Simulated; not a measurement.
# Straining Bi2Se3 (R-3m): density functionals against G0W0, part 2 of 4

Does the cheap functional get the change of gap under strain right for Bi2Se3 (R-3m)?

A semilocal functional, HSE06 and G0W0, plane waves, PAW. Known limits of the many-body steps: not at the basis limit; model gap, bands may invert with spin-orbit coupling; no spin-orbit coupling.

So far. Step 3 (Unstrained: PBE): The gap is direct, at Γ. Step 4 (Unstrained: G0W0): The gap on the mesh goes from 0.46 eV to 0.83 eV, a correction of +0.38 eV. The program marks an edge row as in doubt. Between the two edge states, bare exchange in place of the xc potential would open the gap by 4.06 eV, and correlation takes back 3.68 eV.

### Step 5. Unstrained: HSE06

HSE06 mixes in a quarter of exact exchange at short range. Exchange couples all pairs of k points, which makes a full band path dear, so levels are read on the mesh and at chosen points.

This step: DFT, HSE06, plane waves, PAW; PAW set soft_1.

Input file input.yaml:

```yaml
crystal:
  lattice:
    - [2.0956832629, 1.209943296, 9.9762290674]
    - [-2.0956832629, 1.209943296, 9.9762290674]
    - [0.0, -2.419886592, 9.9762290674]
  atoms:
    - { symbol: Bi, position: [0.3981130534, 0.3981130534, 0.3981130534] }
    - { symbol: Bi, position: [0.6018869466, 0.6018869466, 0.6018869466] }
    - { symbol: Se, position: [0.0, 0.0, 0.0] }
    - { symbol: Se, position: [0.2163109395, 0.2163109395, 0.2163109395] }
    - { symbol: Se, position: [0.7836890605, 0.7836890605, 0.7836890605] }
kpoints:
  mp_grid: { grid: [4, 4, 4] }
  band_path:
    path:
      - [0.0, 0.0, 0.0]
      - [0.5, 0.5, 0.5]
      - [0.82352702, 0.17647298, 0.5]
      - [0.5, -0.17647298, 0.17647298]
      - [0.5, 0.0, 0.0]
      - [0.33823649, -0.33823649, 0.0]
      - [0.66176351, 0.0, 0.33823649]
      - [0.5, 0.0, 0.5]
    npoints: 1
hamiltonian:
  xc: hse06
  pseudopotentials: { kind: paw, paw: { folder: soft_1 } }
scf:
  occupations: { method: fixed }
  n_extra_bands: 5
output:
  eigenvalues: true
  write_density: true
  write_potential: true
  elf: true
  volumetric_format: npy
```

On the command line:

```sh
$ dft run input.yaml --threads 3 --pin off --max-ram 92160MiB --backend cuda --events-out ev --progress --plain --runs-dir out --devices 1 --max-vram 13GiB
```

Numbers of over 12 decimals in the logs are rounded to 6 here.

Log:

```text
[...]
GPUs: using 1 of 1 available (devices: 1).
[...]
davidson cushion auto → on  (no smearing: the cushion is to keep the highest requested band from converging to the state above it; pin scf.eigensolver.cushion to override)
[...]
GPU FFT provider: cuFFT
GPU libraries: cuBLAS 13.8.2, cuFFT 12.4.0, cuSOLVER 12.3.4
Crystal: 5 atoms, lattice volume = 151.778 Å³
Basis set: ecut = 420 eV, 2901 PW (Γ), FFT grids on a1−a2, a2, −a2+a3
Bands: 44, of which v1, the nominal top of the filled ones, is band 39 counted from 1 (38 counted from 0)
Symmetry: 12 space group operations
[...]
k-points: 13 of 64
[...]
GPU buffer pool allocated for 64800 grid points (all kernels)
[...]
SCF iter   1: F=—  HF=-41208.090502 eV  |F-HF|=—  |Δ(HF+E_count)|=         —  Δρ=2.78e-2  dr2=4.59e0  ethr=1.00e-1  ⟨swp⟩=4.0  Hψ=1502  notcnv=0
[...]
hybrid SCF converged: 2 outer / 10 inner (+8 warm-up), last move |dexx| = 1.50e-6 eV, tail = 1.50e-7 eV
Stability not checked: this state was not tested for a lower state beside it, because the functional holds exact exchange (a hybrid, or Hartree-Fock), whose exchange loop this test does not read (fock_operator; see scf.lower_state_search)
Free energy (F): -41219.083673 eV
Frozen-core exchange: fock
[...]
Internal energy: -41219.083673 eV  (E = F + TS)
E sigma→0 (E₀):  -41219.083673 eV
Fermi energy:    7.315741 eV
[...]
--- Band table (eV; the first three rows and the last of 13) ---
  k-point 0: bands = [... 35 lower, 5.6380, 6.1701, 6.1701, 7.3157, 8.2317, 9.4848, 9.4848, 10.1626, ... 1 higher]
  k-point 1: bands = [... 35 lower, 5.7728, 6.1558, 6.1625, 6.9196, 9.1932, 10.0698, 10.2244, 10.8617, ... 1 higher]
  k-point 2: bands = [... 35 lower, 4.5988, 5.4965, 6.1040, 6.7540, 8.9493, 10.1253, 11.0507, 11.1498, ... 1 higher]
  k-point 12: bands = [... 35 lower, 6.0707, 6.0707, 6.1018, 6.9694, 8.4642, 9.6576, 9.6576, 10.0794, ... 1 higher]
```

Run time: 34 s. Hardware: 1 × NVIDIA H100 80GB HBM3 (shared by 6 runs) with 3 threads of AMD EPYC 7R13 (Zen 3), shared host; peak memory 1.8 GiB; 56 s of CPU time.

This step gave:

```
gap                     : 0.9160 eV
valence top at          : Γ
conduction bottom at    : Γ
least direct gap        : 0.9160 eV
exact-exchange fraction : 0.25
```

The gap stands +0.46 eV against PBE.

### Step 6. Hydrostatic -1.5 %: relaxing the ions

This step: DFT, PBE, plane waves, PAW; PAW set soft_1.

The cell differs from the one that the last finished run ended in (a 10.266 → 10.112 Å, b 10.266 → 10.112 Å, c 10.266 → 10.112 Å).

Input file input.yaml:

```yaml
crystal:
  lattice:
    - [2.064248014, 1.1917941465, 9.8265856314]
    - [-2.064248014, 1.1917941465, 9.8265856314]
    - [0.0, -2.3835882931, 9.8265856314]
  atoms:
    - { symbol: Bi, position: [0.3981130534, 0.3981130534, 0.3981130534] }
    - { symbol: Bi, position: [0.6018869466, 0.6018869466, 0.6018869466] }
    - { symbol: Se, position: [0.0, 0.0, 0.0] }
    - { symbol: Se, position: [0.2163109395, 0.2163109395, 0.2163109395] }
    - { symbol: Se, position: [0.7836890605, 0.7836890605, 0.7836890605] }
kpoints:
  mp_grid: { grid: [6, 6, 6] }
hamiltonian:
  xc: pbe
  pseudopotentials: { kind: paw, paw: { folder: soft_1 } }
scf:
  occupations: { method: fermi_dirac, width: 0.02 }
relax:
  f_tol: 0.01
output:
  write_density: true
  write_potential: true
  elf: true
  volumetric_format: npy
```

Log:

```text
[...]
GPUs: using 1 of 1 available (devices: 1).
[...]
GPU FFT provider: cuFFT
GPU libraries: cuBLAS 13.8.2, cuFFT 12.4.0, cuSOLVER 12.3.4
Crystal: 5 atoms, lattice volume = 145.050 Å³
Basis set: ecut = 420 eV, 2799 PW (Γ), FFT grids on a1−a2, a2, −a2+a3, exchange–correlation on 60×144×60 points (8 copies of the dense FFT grid, shifted against one another)
[...]
--- Relaxed structure (4 steps of the walk, 3 accepted, 0 SCFs on fresh bases) ---
  F+E_penalty+E_count = -41207.64887303 eV   max|allowed force component| = 1.327e-3 eV/Å
  atoms:
    - { symbol: Bi, position: [0.399475, 0.399475, 0.399475] }
    - { symbol: Bi, position: [0.600525, 0.600525, 0.600525] }
    - { symbol: Se, position: [0, 0, 0] }
    - { symbol: Se, position: [0.213249, 0.213249, 0.213249] }
    - { symbol: Se, position: [0.786751, 0.786751, 0.786751] }
[key lines of the parts left out:]
SCF converged after 5 iterations
Free energy (F): -41207.648873 eV
Fermi energy:    8.683029 eV
```

It took 8.4 s on 1 × NVIDIA H100 80GB HBM3 (shared by 6 runs) with 3 threads; peak memory 1.1 GiB.

Step by step:

```csv
step,energy less that of the first step (eV),largest force component (eV/Å)
1,0.0000,0.3731
2,0.0101,0.4355
3,-0.0284,0.0174
4,-0.0285,0.0013
```

Relaxation step 2 was tried and not accepted.

Forces are held to the 12 operations that the run works with; a distortion that breaks them can't arise in this run.

The atoms that moved most (Å):

```csv
atom,dx,dy,dz,length
Se4,0.000,0.000,-0.090,0.090
Se5,0.000,0.000,0.090,0.090
Bi2,0.000,0.000,-0.040,0.040
Bi1,0.000,0.000,0.040,0.040
```

The relaxed structure:

```cif
data_structure
_symmetry_space_group_name_H-M 'P 1'
_symmetry_Int_Tables_number 1
_cell_length_a 10.1115
_cell_length_b 10.1115
_cell_length_c 10.1115
_cell_angle_alpha 23.559
_cell_angle_beta 23.559
_cell_angle_gamma 23.559
_cell_volume 145.05
loop_
_atom_site_label
_atom_site_type_symbol
_atom_site_fract_x
_atom_site_fract_y
_atom_site_fract_z
_atom_site_occupancy
Bi1 Bi 0.39947 0.39947 0.39947 1
Bi2 Bi 0.60053 0.60053 0.60053 1
Se3 Se 0.00000 0.00000 0.00000 1
Se4 Se 0.21325 0.21325 0.21325 1
Se5 Se 0.78675 0.78675 0.78675 1
```

### Step 7. Hydrostatic -1.5 %: PBE

Input file input.yaml:

```yaml
crystal:
  lattice:
    - [2.064248014, 1.1917941465, 9.8265856314]
    - [-2.064248014, 1.1917941465, 9.8265856314]
    - [0.0, -2.3835882931, 9.8265856314]
  atoms:
    - { symbol: Bi, position: [0.3994748871, 0.3994748871, 0.3994748871] }
    - { symbol: Bi, position: [0.6005251129, 0.6005251129, 0.6005251129] }
    - { symbol: Se, position: [0.0, 0.0, 0.0] }
    - { symbol: Se, position: [0.2132492667, 0.2132492667, 0.2132492667] }
    - { symbol: Se, position: [0.7867507333, 0.7867507333, 0.7867507333] }
kpoints:
  mp_grid: { grid: [6, 6, 6] }
  band_path:
    path:
      - [0.0, 0.0, 0.0]
      - [0.5, 0.5, 0.5]
      - [0.82352702, 0.17647298, 0.5]
      - [0.5, -0.17647298, 0.17647298]
      - [0.5, 0.0, 0.0]
      - [0.33823649, -0.33823649, 0.0]
      - [0.66176351, 0.0, 0.33823649]
      - [0.5, 0.0, 0.5]
    npoints: 1
hamiltonian:
  xc: pbe
  pseudopotentials: { kind: paw, paw: { folder: soft_1 } }
scf:
  occupations: { method: fermi_dirac, width: 0.02 }
  n_extra_bands: 5
output:
  eigenvalues: true
  forces: true
  stress: true
```

Log:

```text
[...]
GPUs: using 1 of 1 available (devices: 1).
[...]
GPU FFT provider: cuFFT
GPU libraries: cuBLAS 13.8.2, cuFFT 12.4.0, cuSOLVER 12.3.4
Crystal: 5 atoms, lattice volume = 145.050 Å³
Basis set: ecut = 420 eV, 2799 PW (Γ), FFT grids on a1−a3, a2−a3, a3, exchange–correlation on 60×60×144 points (8 copies of the dense FFT grid, shifted against one another)
[...]
k-point 0: bands = [... 35 lower, 6.8485, 7.4058, 7.4058, 8.5006, 8.8656, 10.0452, 10.0452, 10.7343, ... 1 higher]
  k-point 1: bands = [... 35 lower, 7.2790, 7.3189, 7.4563, 7.8535, 9.9305, 10.3360, 10.6231, 10.8274, ... 1 higher]
  k-point 2: bands = [... 35 lower, 6.2118, 7.0542, 7.3436, 7.9180, 9.5828, 10.6311, 10.8438, 11.6096, ... 1 higher]
  k-point 31: bands = [... 35 lower, 7.1176, 7.2662, 7.2662, 8.0283, 9.2308, 10.2713, 10.2713, 10.6663, ... 1 higher]
[key lines of the parts left out:]
SCF converged after 10 iterations
Free energy (F): -41207.648873 eV
Fermi energy:    8.683058 eV
P = ⅓ Tr σ = 1.6362 GPa (16.362 kbar)
```

It took 4.2 s on 1 × NVIDIA H100 80GB HBM3 (shared by 6 runs) with 3 threads; peak memory 0.95 GiB.

Numbers from this step:

| Property | Result |
| --- | --- |
| pressure | 1.636 GPa |
| gap | 0.3650 eV |
| valence top at | Γ |
| conduction bottom at | Γ |
| least direct gap | 0.3650 eV |

The gap is direct, at Γ.

### Step 8. Hydrostatic -1.5 %: G0W0

This step: G0W0 on PBE, plane waves, PAW; PAW set soft_1.

input.yaml, the sections that differ from step 7:

```yaml
kpoints:
  mp_grid: { grid: [4, 4, 4] }
scf:
  occupations: { method: fixed }
gw:
  n_empty_bands: 570
  ecut_chi: 140
  qp_bands: [v2, c2]
  qp_kpoints: band_edges
  screening: { model: contour_deformation }
# crystal, hamiltonian: as in step 7
# output: removed
```

Log:

```text
GPUs: using 1 of 1 available (devices: 1).
[...]
GPU FFT provider: cuFFT
GPU libraries: cuBLAS 13.8.2, cuFFT 12.4.0, cuSOLVER 12.3.4
Crystal: 5 atoms, lattice volume = 145.050 Å³
Basis set: ecut = 420 eV, 2799 PW (Γ)
Bands: 47, of which v1, the nominal top of the filled ones, is band 39 counted from 1 (38 counted from 0)
Symmetry: 12 space group operations
[...]
k-points: 13 of 64
[...]
7    39      8.2400   -15.7457     0.3802   -14.9656  0.7444     7.8665     7.8401  root ?
[...]
12    38      7.2673   -17.0500     1.8402   -14.7238  0.7251     6.7592     6.7813  root
    12    39      8.0267   -16.0820     0.7877   -14.8857  0.7363     7.6316     7.6181  root
    12    40      9.2329   -10.2854    -3.1687   -13.3611  0.7541     9.1402     9.1398  root
    12    41     10.2707   -10.1696    -3.5210   -13.6616  0.7535    10.2417    10.2417  root
[key lines of the parts left out:]
SCF converged after 10 iterations
Free energy (F): -41207.659870 eV
Fermi energy:    8.498785 eV
```

The job ended after 56 s (1 × NVIDIA H100 80GB HBM3 (shared by 6 runs) with 3 threads; peak memory 2.2 GiB).

This step gave:

```yaml
bands_summed: 609
rpa_eps_infinity_on_this_mesh_eigenvalues: 19.95, 19.95, 23.24
plane_waves_in_the_screening_matrix: 523
g0w0_gap_on_the_mesh: 0.6902 eV
k_of_the_valence_top: 0, 0, 0
k_of_the_conduction_bottom: 0, 0, 0
starting_gap_on_the_mesh: 0.3690 eV
least_direct_g0w0_gap_on_the_computed_points: 0.6902 eV
```

The gap on the mesh goes from 0.37 eV to 0.69 eV, a correction of +0.32 eV. Between the two edge states, bare exchange in place of the xc potential would open the gap by 3.70 eV, and correlation takes back 3.38 eV.

### Step 9. Hydrostatic -1.5 %: HSE06

This step: DFT, HSE06, plane waves, PAW; PAW set soft_1.

Changes to input.yaml since step 8:

```diff
@@ -13,4 +13,15 @@
   mp_grid: { grid: [4, 4, 4] }
+  band_path:
+    path:
+      - [0.0, 0.0, 0.0]
+      - [0.5, 0.5, 0.5]
+      - [0.82352702, 0.17647298, 0.5]
+      - [0.5, -0.17647298, 0.17647298]
+      - [0.5, 0.0, 0.0]
+      - [0.33823649, -0.33823649, 0.0]
+      - [0.66176351, 0.0, 0.33823649]
+      - [0.5, 0.0, 0.5]
+    npoints: 1
 hamiltonian:
-  xc: pbe
+  xc: hse06
   pseudopotentials: { kind: paw, paw: { folder: soft_1 } }
@@ -18,7 +29,4 @@
   occupations: { method: fixed }
-gw:
-  n_empty_bands: 570
-  ecut_chi: 140
-  qp_bands: [v2, c2]
-  qp_kpoints: band_edges
-  screening: { model: contour_deformation }
+  n_extra_bands: 5
+output:
+  eigenvalues: true
```

Log:

```text
[...]
GPUs: using 1 of 1 available (devices: 1).
[...]
GPU FFT provider: cuFFT
GPU libraries: cuBLAS 13.8.2, cuFFT 12.4.0, cuSOLVER 12.3.4
Crystal: 5 atoms, lattice volume = 145.050 Å³
Basis set: ecut = 420 eV, 2799 PW (Γ), FFT grids on a1−a3, a2−a3, a3
Bands: 44, of which v1, the nominal top of the filled ones, is band 39 counted from 1 (38 counted from 0)
Symmetry: 12 space group operations
[...]
k-points: 13 of 64
[...]
Fermi energy:    8.196263 eV
[...]
--- Band table (eV; the first three rows and the last of 13) ---
  k-point 0: bands = [... 35 lower, 6.2702, 6.8615, 6.8615, 8.1963, 8.9959, 10.1713, 10.1713, 10.9541, ... 1 higher]
  k-point 1: bands = [... 35 lower, 6.3418, 6.8029, 6.8066, 7.6002, 9.8760, 10.7488, 10.9052, 11.6401, ... 1 higher]
  k-point 2: bands = [... 35 lower, 5.0304, 5.8693, 6.7607, 7.5077, 9.5715, 10.6667, 11.7136, 11.8096, ... 1 higher]
  k-point 12: bands = [... 35 lower, 6.7109, 6.7109, 6.8050, 7.6914, 9.3367, 10.4132, 10.4132, 10.8627, ... 1 higher]
[key lines of the parts left out:]
Free energy (F): -41219.072183 eV
```

The job ended after 33 s (1 × NVIDIA H100 80GB HBM3 (shared by 6 runs) with 3 threads; peak memory 1.8 GiB; 58 s of CPU time).

This step gave:

| Quantity | Value |
| --- | --- |
| gap | 0.7996 eV |
| valence top at | Γ |
| conduction bottom at | Γ |
| least direct gap | 0.7996 eV |

The gap stands +0.43 eV against PBE.

### Step 10. Hydrostatic +0.5 %: relaxing the ions

This step: DFT, PBE, plane waves, PAW; PAW set soft_1.

The cell differs from the one that the last finished run ended in (a 10.112 → 10.317 Å, b 10.112 → 10.317 Å, c 10.112 → 10.317 Å).

Input file input.yaml:

```yaml
crystal:
  lattice:
    - [2.1061616792, 1.2159930125, 10.0261102127]
    - [-2.1061616792, 1.2159930125, 10.0261102127]
    - [0.0, -2.4319860249, 10.0261102127]
  atoms:
    - { symbol: Bi, position: [0.3981130534, 0.3981130534, 0.3981130534] }
    - { symbol: Bi, position: [0.6018869466, 0.6018869466, 0.6018869466] }
    - { symbol: Se, position: [0.0, 0.0, 0.0] }
    - { symbol: Se, position: [0.2163109395, 0.2163109395, 0.2163109395] }
    - { symbol: Se, position: [0.7836890605, 0.7836890605, 0.7836890605] }
kpoints:
  mp_grid: { grid: [6, 6, 6] }
hamiltonian:
  xc: pbe
  pseudopotentials: { kind: paw, paw: { folder: soft_1 } }
scf:
  occupations: { method: fermi_dirac, width: 0.02 }
relax:
  f_tol: 0.01
output:
  write_density: true
  write_potential: true
  elf: true
  volumetric_format: npy
```

Log:

```text
[...]
GPUs: using 1 of 1 available (devices: 1).
[...]
GPU FFT provider: cuFFT
GPU libraries: cuBLAS 13.8.2, cuFFT 12.4.0, cuSOLVER 12.3.4
Crystal: 5 atoms, lattice volume = 154.066 Å³
Basis set: ecut = 420 eV, 2985 PW (Γ), FFT grids on a1−a2, a2, −a2+a3, exchange–correlation on 60×144×60 points (8 copies of the dense FFT grid, shifted against one another)
[...]
--- Relaxed structure (3 steps of the walk, 2 accepted, 0 SCFs on fresh bases) ---
  F+E_penalty+E_count = -41207.68798554 eV   max|allowed force component| = 3.086e-3 eV/Å
  atoms:
    - { symbol: Bi, position: [0.397631, 0.397631, 0.397631] }
    - { symbol: Bi, position: [0.602369, 0.602369, 0.602369] }
    - { symbol: Se, position: [0, 0, 0] }
    - { symbol: Se, position: [0.217359, 0.217359, 0.217359] }
    - { symbol: Se, position: [0.782641, 0.782641, 0.782641] }
[key lines of the parts left out:]
SCF converged after 7 iterations
Free energy (F): -41207.687986 eV
Fermi energy:    7.633608 eV
```

Elapsed: 8.9 s, on 1 × NVIDIA H100 80GB HBM3 (shared by 6 runs) with 3 threads; peak memory 1 GiB; 9.1 s of CPU time.

Relaxation path:

```csv
step,energy less that of the first step (eV),largest force component (eV/Å)
1,0.0000,0.1150
2,0.0034,0.1552
3,-0.0031,0.0031
```

Relaxation step 2 was tried and not accepted.

Forces are held to the 12 operations that the run works with; a distortion that breaks them can't arise in this run.

The atoms that moved most (Å):

```csv
atom,dx,dy,dz,length
Se5,0.000,0.000,-0.032,0.032
Se4,0.000,0.000,0.032,0.032
Bi1,0.000,0.000,-0.014,0.014
Bi2,0.000,0.000,0.014,0.014
```

Final coordinates:

```xyz
5
Lattice="2.1062 1.2160 10.0261 -2.1062 1.2160 10.0261 0.0000 -2.4320 10.0261" Properties=species:S:1:pos:R:3 pbc="T T T"
Bi    0.0000    0.0000   11.9601
Bi    0.0000    0.0000   18.1183
Se    0.0000    0.0000    0.0000
Se    0.0000    0.0000    6.5378
Se    0.0000    0.0000   23.5405
```

### Step 11. Hydrostatic +0.5 %: PBE

Input file input.yaml:

```yaml
crystal:
  lattice:
    - [2.1061616792, 1.2159930125, 10.0261102127]
    - [-2.1061616792, 1.2159930125, 10.0261102127]
    - [0.0, -2.4319860249, 10.0261102127]
  atoms:
    - { symbol: Bi, position: [0.3976310388, 0.3976310388, 0.3976310388] }
    - { symbol: Bi, position: [0.6023689612, 0.6023689612, 0.6023689612] }
    - { symbol: Se, position: [0.0, 0.0, 0.0] }
    - { symbol: Se, position: [0.2173589849, 0.2173589849, 0.2173589849] }
    - { symbol: Se, position: [0.7826410151, 0.7826410151, 0.7826410151] }
kpoints:
  mp_grid: { grid: [6, 6, 6] }
  band_path:
    path:
      - [0.0, 0.0, 0.0]
      - [0.5, 0.5, 0.5]
      - [0.82352702, 0.17647298, 0.5]
      - [0.5, -0.17647298, 0.17647298]
      - [0.5, 0.0, 0.0]
      - [0.33823649, -0.33823649, 0.0]
      - [0.66176351, 0.0, 0.33823649]
      - [0.5, 0.0, 0.5]
    npoints: 1
hamiltonian:
  xc: pbe
  pseudopotentials: { kind: paw, paw: { folder: soft_1 } }
scf:
  occupations: { method: fermi_dirac, width: 0.02 }
  n_extra_bands: 5
output:
  eigenvalues: true
  forces: true
  stress: true
```

Log:

```text
[...]
GPUs: using 1 of 1 available (devices: 1).
[...]
GPU FFT provider: cuFFT
GPU libraries: cuBLAS 13.8.2, cuFFT 12.4.0, cuSOLVER 12.3.4
Crystal: 5 atoms, lattice volume = 154.066 Å³
Basis set: ecut = 420 eV, 2985 PW (Γ), FFT grids on a1−a3, a2−a3, a3, exchange–correlation on 60×60×144 points (8 copies of the dense FFT grid, shifted against one another)
[...]
k-point 0: bands = [... 35 lower, 6.0095, 6.5004, 6.5004, 7.3950, 7.8719, 9.1433, 9.1433, 9.7086, ... 1 higher]
  k-point 1: bands = [... 35 lower, 6.4429, 6.4926, 6.6396, 6.9720, 8.8644, 9.4544, 9.6500, 9.7959, ... 1 higher]
  k-point 2: bands = [... 35 lower, 5.5188, 6.3419, 6.4904, 7.0081, 8.7163, 9.8327, 10.0283, 10.6343, ... 1 higher]
  k-point 31: bands = [... 35 lower, 6.2279, 6.4199, 6.4199, 7.1267, 8.0906, 9.2873, 9.2873, 9.6477, ... 1 higher]
[key lines of the parts left out:]
SCF converged after 10 iterations
Free energy (F): -41207.687986 eV
Fermi energy:    7.633591 eV
P = ⅓ Tr σ = -0.1290 GPa (-1.290 kbar)
```

It took 6.1 s on 1 × NVIDIA H100 80GB HBM3 (shared by 6 runs) with 3 threads; peak memory 0.93 GiB; 6 s of CPU time.

This step gave:

```yaml
pressure: -0.1290 GPa
gap: 0.4769 eV
valence_top_at: Γ
conduction_bottom_at: Γ
least_direct_gap: 0.4769 eV
```

The gap is direct, at Γ.

[end of part 2 of 4]

[Paths, hosts, dates, memory and timing lines, banners, echoed tables and standing remarks are left out of the program output.]

[Logs are printed without paths, hosts, clocks, repeated set-up lines and the standing remarks that a program may print on its own settings, such as how far it seeks lower states.]

[Runs of the session that timed out or met a known fault of the program may be left out.]

[Cells called generated may have been cut or substituted from an entry of the Crystallography Open Database or the Materials Project.]

[Hosts, paths, dates, database ids (printed as entryN), source tags and the programs' standing remarks are cut or masked in the printed files.]
